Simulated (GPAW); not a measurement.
Records of electronic-structure calculations.

```
Optical response of AlN
1.0
     0.00000    2.18399    2.18399
     2.18399    0.00000    2.18399
     2.18399    2.18399    0.00000
Al N
1 1
Direct
  0.00000 0.00000 0.00000
  0.25000 0.25000 0.25000
# method: DFT, PBE, plane-wave PAW (GPAW data sets), scalar-relativistic, RPA, optical limit
# program: GPAW 26.7.0
# settings: response mesh 14×14×14, line width 0.15 eV, scissors 0.4 eV, local field cutoff 50 eV, cutoff 500 eV, RPA kernel
# cost: 1 run, 2.7 s in all on 1 thread of Intel Xeon Platinum 8559C (Emerald Rapids), shared host (the runs of this entry)
# notes: Excitons and phonon-assisted transitions are missing. Distinct maxima of Im ε, read by a parabola through the highest points, lie at 7.69 eV (7.4), 8.42 eV (7.2), 11.43 eV (4.6) and 13.59 eV (4.6).
# electronic dielectric constant ε∞, mean over x, y and z (by symmetry where fewer were run) (RPA): 4.27
# main peak of Im epsilon, first axis: 7.69 eV
```

[Machine, clock and banner lines and Python warnings are left out of the logs.]

[Logs are printed without paths, hosts, clocks, repeated set-up lines and the standing remarks that a program may print on its own settings, such as how far it seeks lower states.]

[Hosts, paths, dates, database ids (printed as entryN), source tags and the programs' standing remarks are cut or masked in the printed files.]
